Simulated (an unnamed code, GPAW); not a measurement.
## TiO2 (model structure): plasmons and their dispersion

What would EELS show for TiO2 (model structure) at finite q? The structure is a model built here, which may or may not match a known phase. The cell is first relaxed with the unnamed code.

Program: GPAW 26.7.0. Level of theory: DFT, PBE, plane-wave PAW (GPAW data sets), scalar-relativistic, RPA, finite momentum transfer. Results are calculated unless marked as measured.

### Step 1. The structure

The cell holds 3 atoms: 1 Ti and 2 O. Its edges and angles: a = 2.765 Å, b = 2.765 Å, c = 28.414 Å, α = 90.0°, β = 90.0°, γ = 120.0°. All S replaced by O in a single layer of TiS2. Vacuum lies along c. The height across the vacuum is the one that the program set for its solve, not the one typed.

### Step 2. Relaxation

The structure was built or cut out here, so it is relaxed before any spectrum is computed.

This step: DFT, PBE, plane-wave PAW, default files, scalar-relativistic, relaxation (unnamed code).

Contents of input.yaml:

```yaml
crystal:
  lattice:
    - [2.76464216, 0.0, 0.0]
    - [-1.38232108, 2.39425035, 0.0]
    - [0.0, 0.0, 18.8475]
  atoms:
    - { symbol: Ti, position: [0.0, 0.0, 0.5] }
    - { symbol: O, position: [0.33333333, 0.66666667, 0.43879176] }
    - { symbol: O, position: [0.66666667, 0.33333333, 0.56120824] }
  periodic: [true, true, false]
kpoints:
  mp_grid: { grid: [9, 9, 1] }
scf:
  occupations: { method: fermi_dirac, width: 0.05 }
hamiltonian:
  xc: pbe
output:
  forces: true
  stress: true
  write_density: true
  write_potential: true
  elf: true
  volumetric_format: npy
relax:
  f_tol: 0.02
  max_steps: 50
  cell: {}
```

Command:

```sh
$ dft run input.yaml --threads 1 --pin off --max-ram 4096MiB --backend cpu --events-out ev --progress --plain --runs-dir out
```

Numbers of over 12 decimals in the logs are rounded to 6 here.

Log:

```text
[...]
F+E_penalty+E_count = -3638.31832613 eV   max|allowed force component| = 2.642e-3 eV/Å   (the final SCF, on the basis selected at the relaxed cell)
  cell:  # Å, volume = 219.8765 Å³
    - [2.989195, 0.0, 0]
    - [-1.494597, 2.588719, 0]
    - [0, 0, 28.414489]
  atoms:
    - { symbol: Ti, position: [0, 0, 0.331653] }
    - { symbol: O, position: [0.333333, 0.666667, 0.297690] }
    - { symbol: O, position: [0.666667, 0.333333, 0.365616] }
[key lines of the parts left out:]
SCF converged after 7 iterations
Free energy (F): -3638.318326 eV
Fermi energy:    -6.904794 eV
P = ½ c Tr σ = 0.0079 N/m
```

Wall time 21 s (1 thread of Arm Neoverse V2, shared host); peak memory 0.42 GiB.

With the open boundary the program solves in a cell lengthened to 28.4 Å along the normal; volumes below are of that cell.

Step by step:

```
step  energy less that of the first step (eV)  largest force component (eV/Å)  volume (Å³)
   1                                   0.0000                          2.0872       188.08
   2                                  -0.7157                          0.3888       206.75
   3                                  -0.7822                          0.0605       215.03
   4                                  -0.7834                          0.0322       216.73
   5                                  -0.7834                          0.0020       216.94
  6*                                  -0.8411                          0.0015       216.94
   7                                  -0.8437                          0.0006       219.42
   8                                  -0.8435                          0.0026       219.88
  9*                                  -0.8456                          0.0026       219.88
```

Relaxation steps marked * repeat the geometry before them on a plane-wave basis chosen anew for their cell, so energy and pressure can jump there.

The run keeps the 12 symmetry operations that it works with, so distortions that break them were not tested.

```
cell as run  before  after  change
      a (Å)   2.765  2.989  +8.1 %
      b (Å)   2.765  2.989  +8.1 %
```

The atoms that moved most (Å, along periodic axes as changes of fractional coordinates times the final cell, across vacuum about the mean position):

```
atom     dx     dy      dz  length
  O3  0.000  0.000  -0.189   0.189
  O2  0.000  0.000   0.189   0.189
```

The relaxed structure:

```xyz
3
Lattice="2.9892 0.0000 0.0000 -1.4946 2.5887 0.0000 0.0000 0.0000 28.4145" Properties=species:S:1:pos:R:3
Ti    0.0000    0.0000    9.4237
O     0.0000    1.7258    8.4587
O     1.4946    0.8629   10.3888
```

The relaxation ends with a largest force component of 0.0026 eV/Å.

### Step 3. Ground state

The self-consistent density comes first; it also tells whether there is a gap, which decides the occupations and the need for a Drude term.

This step: DFT, PBE, plane-wave PAW (GPAW data sets), scalar-relativistic, ground state (GPAW 26.7.0).

The cell differs from the one that the last finished run ended in (c 28.414 → 18.848 Å).

Contents of gs.py:

```python
from ase import Atoms
from ase.dft.bandgap import bandgap
from gpaw import GPAW, PW, FermiDirac

atoms = Atoms(['Ti', 'O', 'O'],
              cell=[[2.98919477, 0.00000000, 0.00000000],
                    [-1.49459738, 2.58871861, 0.00000000],
                    [0.00000000, 0.00000000, 18.84750000]],
              scaled_positions=[[0.00000000, 0.00000000, 0.50000000],
                                [0.33333333, 0.66666667, 0.44879668],
                                [0.66666667, 0.33333333, 0.55120332]],
              pbc=[True, True, False])
atoms.calc = GPAW(mode=PW(500), xc='PBE', kpts={'size': (9, 9, 1), 'gamma': True},
                  occupations=FermiDirac(0.05), maxiter=150, txt='gs.txt')
print('energy (eV)', atoms.get_potential_energy())
print('Fermi level (eV)', atoms.calc.get_fermi_level())
print('valence electrons', atoms.calc.get_number_of_electrons())
print('gap (eV)', bandgap(atoms.calc, output=None)[0])
print('direct gap (eV)', bandgap(atoms.calc, direct=True, output=None)[0])
atoms.calc.write('gs.gpw')
```

Command:

```sh
$ OMP_NUM_THREADS=1 python gs.py
```

Log:

```text
__  _  _
 | _ |_)|_||  |
 |__||  | ||/\| - 26.7.0

Versions:
  Python: 3.12.14
  ASE:    3.29.0
  Numpy:  2.5.5
  Scipy:  1.18.1
  Libxc:  7.0.0

Input parameters:
  mode=PW(ecut=500.0),
  kpts=MonkhorstPack(size=(9, 9, 1), gamma=True),
  maxiter=150,
  occupations=Occupations(name='fermi-dirac', width=0.05, fixmagmom=False),
  xc=XC(name='PBE')

Diagonalizing LCAO Hamiltonian
Converting LCAO to pw mode

           O

[...]
|         17 |         1.921 |     0.000 |
|         18 |         2.410 |     0.000 |

Gap: 2.764 eV
Transition (v -> c):
  (s=0, k=7, n=11, [0.22, 0.11, 0.00]) -> (s=0, k=0, n=12, [0.00, 0.00, 0.00])
Direct/indirect transitions are different
Direct gap: 2.908 eV
Transition at: (s=0, k=0, n=11, [0.00, 0.00, 0.00])
vacuum-level: 2.845  # V

--- standard output ---
energy (eV) -24.907841
Fermi level (eV) -4.381373
valence electrons 24.0
gap (eV) 2.763588
direct gap (eV) 2.907631
[key lines of the parts left out:]
Converged in 14 steps
Free energy:     -24.907841
dipole moment: (-4.814139, -8.338333, 0.000005)  # |e|*Ang
```

Numbers from this step:

- energy: -24.91 eV
- Fermi energy: -4.381 eV
- gap on the k-mesh: 2.764 eV
- direct gap on the mesh: 2.908 eV
- electrons: 24

There is a gap, 2.76 eV on this mesh (points off the mesh can give less).

### Step 4. Bands for the response

The response needs many more empty bands than the density does.

This step: DFT, PBE, plane-wave PAW (GPAW data sets), scalar-relativistic, bands at fixed density (GPAW 26.7.0).

Contents of nscf.py:

```python
from ase.dft.bandgap import bandgap
from gpaw import GPAW, FermiDirac

calc = GPAW('gs.gpw').fixed_density(kpts={'size': (24, 24, 1), 'gamma': True}, nbands=48, convergence={'bands': 42},
                                    occupations=FermiDirac(0.001), txt='nscf.txt')
print('gap (eV)', bandgap(calc, output=None)[0])
print('direct gap (eV)', bandgap(calc, direct=True, output=None)[0])
print('top band over the Fermi level (eV)', min(calc.get_eigenvalues(kpt=k)[41] for k in range(len(calc.get_ibz_k_points()))) - calc.get_fermi_level())
calc.write('full.gpw', mode='all')
```

Command:

```sh
$ OMP_NUM_THREADS=1 python nscf.py
```

Log:

```text
Diagonalizing LCAO Hamiltonian
Converting LCAO to pw mode
convergence criteria:
- Maximum integral of absolute [eigenst]ate change: 4e-08 eV^2 / valence electron
maximum number of iterations: 150

SCF iterations
|iter     |      energy | eigst |  dens |
|iter:   1||             | +3.37 |       |
|iter:   2||             | +1.96 |       |
|iter:   3||             | +0.98 |       |
[...]
|iter:  14||             | -6.35 |       |
|iter:  15||             | -6.87 |       |
|iter:  16||             | -7.44c|       |
SCF steps: 16
  __  _  _
 | _ |_)|_||  |
 |__||  | ||/\| - 26.7.0

Versions:
  Python: 3.12.14
  ASE:    3.29.0
  Numpy:  2.5.5
  Scipy:  1.18.1
  Libxc:  7.0.0

Input parameters:
  mode=PW(ecut=500.0),
  convergence={'bands': 42},
  gpts=array([16, 16, 98]),
  kpts=MonkhorstPack(size=(24, 24, 1), gamma=True),
  maxiter=150,
  nbands=48,
  occupations=Occupations(name='fermi-dirac', width=0.001, fixmagmom=False),
  parallel={},
  xc=XC(name='PBE')

--- standard output ---
gap (eV) 2.718141
direct gap (eV) 2.907631
top band over the Fermi level (eV) 19.960770
```

This step gave:

| Quantity | Value |
| --- | --- |
| gap on the k-mesh | 2.718 eV |

### Step 5. Loss at finite momentum

At finite momentum transfer the loss function −Im 1/ε shows plasmons and single-particle transitions.

This step: DFT, PBE, plane-wave PAW (GPAW data sets), scalar-relativistic, RPA, finite momentum transfer (GPAW 26.7.0).

Contents of eels.py:

```python
import numpy as np
from gpaw.response.df import DielectricFunction

df = DielectricFunction('full.gpw', frequencies={'type': 'nonlinear', 'domega0': 0.03, 'omega2': 8},
                        ecut=50,
                        eta=0.05,
                        nbands=42,
                        truncation='2D',
                        txt='df.txt')
for i, q_c in enumerate([[0.0000000000, 0.0416666667, 0.0000000000], [0.0000000000, 0.0833333333, 0.0000000000], [0.0000000000, 0.2083333333, 0.0000000000], [0.0000000000, 0.3333333333, 0.0000000000], [0.0000000000, 0.5000000000, 0.0000000000]]):
    df.get_eels_spectrum(xc='RPA', q_c=np.array(q_c), filename=f'eels_{i}.csv')
```

Command:

```sh
$ OMP_NUM_THREADS=1 python eels.py
```

Log:

```text
Using integrator: PointIntegrator
NonLinearFrequencyDescriptor(from 0.000 to 85.358 eV, 526 points)
Nonperiodic BCs:  [False False  True]
Using integrator: PointIntegrator
NonLinearFrequencyDescriptor(from 0.000 to 85.358 eV, 526 points)
Nonperiodic BCs:  [False False  True]

Calculating chi0 body with:
    Ground state adapter containing:
    Number of spins: 1
    Number of kpoints: 576
    Number of irreducible kpoints: 157
    Number of completely occupied states: 12
    Number of partially occupied states: 12

    Linear response parametrization:
    q_c: [0.0, 0.0416666667, 0.0]
    Number of frequency points: 526
    Planewave cutoff: 50.0
    Number of bands: 42
    Number of planewaves: 117
    Broadening (eta): 0.05

Integrating chi0 body.

Symmetries of q_c:
    Direct symmetries (Uq -> q): 1
    Indirect symmetries (TUq -> q): 0
In total 1 allowed symmetries.

  ( 1  0  0)
  ( 0  1  0)
  ( 0  0  1)

576 groups of equivalent kpoints. 0.0% reduction.

Integral kind: spectral function
```

This step gave:

| Item | Value |
| --- | --- |
| centre of weight of the strongest loss peak in the window | 8.995 eV |

The loss function −Im 1/ε(q,E) has structure finer than the step of the table below, so its rows give means over 0.5 eV, whole bins alone (the curve runs from 0 to 19.9 eV). Peaks (eV: height): q = 0.10 Å⁻¹ 7.61: 1.12, 8.39: 2.30, 8.96: 2.26, 9.89: 2.03; q = 0.20 Å⁻¹ 9.35: 1.17, 10.38: 2.07; q = 0.51 Å⁻¹ 10.74: 0.923; q = 0.81 Å⁻¹ 11.03: 0.499, 14.40: 0.260; q = 1.21 Å⁻¹ 8.89: 0.103, 10.88: 0.178, 14.87: 0.228, 16.54: 0.145.

The momentum lies along (0.00, 1.00, 0.00); shown as far as the bands summed reach, 20 eV; for a sheet the height is as the program scales it. The loss function −Im 1/ε(q,E) by energy loss; means over each step:

```
energy loss (eV)  q = 0.10 Å⁻¹  q = 0.20 Å⁻¹  q = 0.51 Å⁻¹  q = 0.81 Å⁻¹  q = 1.21 Å⁻¹
             0.5        6.1e-4        3.0e-4        1.1e-4        7.1e-5        4.7e-5
             1.0       0.00130        6.3e-4        2.4e-4        1.5e-4        9.7e-5
             1.5       0.00219       0.00104        3.8e-4        2.4e-4        1.6e-4
             2.0       0.00359       0.00166        5.9e-4        3.7e-4        2.4e-4
             2.5       0.00725       0.00304       0.00106        6.8e-4        3.8e-4
             3.0        0.0684        0.0251       0.00654       0.00513       0.00177
             3.5         0.174        0.0729        0.0206        0.0110       0.00842
             4.0         0.186        0.0792        0.0302        0.0189       0.00843
             4.5         0.334         0.123        0.0273        0.0146       0.00885
             5.0         0.395         0.174        0.0567        0.0302        0.0271
             5.5         0.353         0.159        0.0589        0.0466        0.0456
             6.0         0.281         0.118        0.0494        0.0414        0.0386
             6.5         0.427         0.165        0.0475        0.0325        0.0209
             7.0         0.490         0.184        0.0641        0.0374        0.0210
             7.5         0.888         0.280        0.0876        0.0526        0.0257
             8.0         0.939         0.294         0.105        0.0534        0.0268
             8.5          1.96         0.558         0.111        0.0637        0.0455
             9.0          1.91         0.868         0.190         0.113        0.0827
             9.5          1.13         0.972         0.244         0.123        0.0627
            10.0          1.61          1.21         0.287         0.151        0.0612
            10.5         0.645          1.76         0.568         0.246         0.110
            11.0         0.241         0.581         0.741         0.410         0.165
            11.5         0.162         0.280         0.401         0.218         0.133
            12.0         0.174         0.223         0.289         0.163        0.0764
            12.5         0.186         0.221         0.204         0.156        0.0708
            13.0         0.180         0.208         0.196         0.133        0.0699
            13.5         0.188         0.216         0.202         0.125        0.0913
            14.0         0.201         0.210         0.235         0.178         0.156
            14.5         0.217         0.214         0.241         0.246         0.190
            15.0         0.259         0.242         0.223         0.220         0.206
            15.5         0.275         0.264         0.200         0.198         0.153
            16.0         0.261         0.246         0.194         0.168         0.127
            16.5         0.248         0.234         0.164         0.147         0.135
            17.0         0.275         0.243         0.180         0.147         0.124
            17.5         0.280         0.262         0.203         0.159         0.116
            18.0         0.309         0.294         0.212         0.168         0.121
            18.5         0.310         0.298         0.206         0.156         0.112
            19.0         0.301         0.293         0.215         0.155         0.112
            19.5         0.281         0.269         0.197         0.162         0.115
```

### Step 6. Summary of results

* centre of weight of the strongest loss peak in the window (loss at finite momentum, q = 0.10 per Å): 9.00 eV

At q = 0.10 Å⁻¹ the loss function has distinct maxima near 7.6 eV, 8.4 eV, 9.0 eV and 9.9 eV. Loss at finite momentum: the centre of weight of the main loss peak, taken over the points above half height, moves from 9.0 eV at q = 0.10 Å⁻¹ to 11.0 eV at 0.81 Å⁻¹. Heights and fine structure depend on the k-mesh and the broadening typed. The window ends at 20 eV, and stronger loss can lie above it. Excitons are missing, and the PBE gap sets the onset of loss too low as a rule.

[Machine, clock and banner lines and Python warnings are left out of the logs.]

[Logs are printed without paths, hosts, clocks, repeated set-up lines and the standing remarks that a program may print on its own settings, such as how far it seeks lower states.]

[Hosts, paths, dates, database ids (printed as entryN), source tags and the programs' standing remarks are cut or masked in the printed files.]
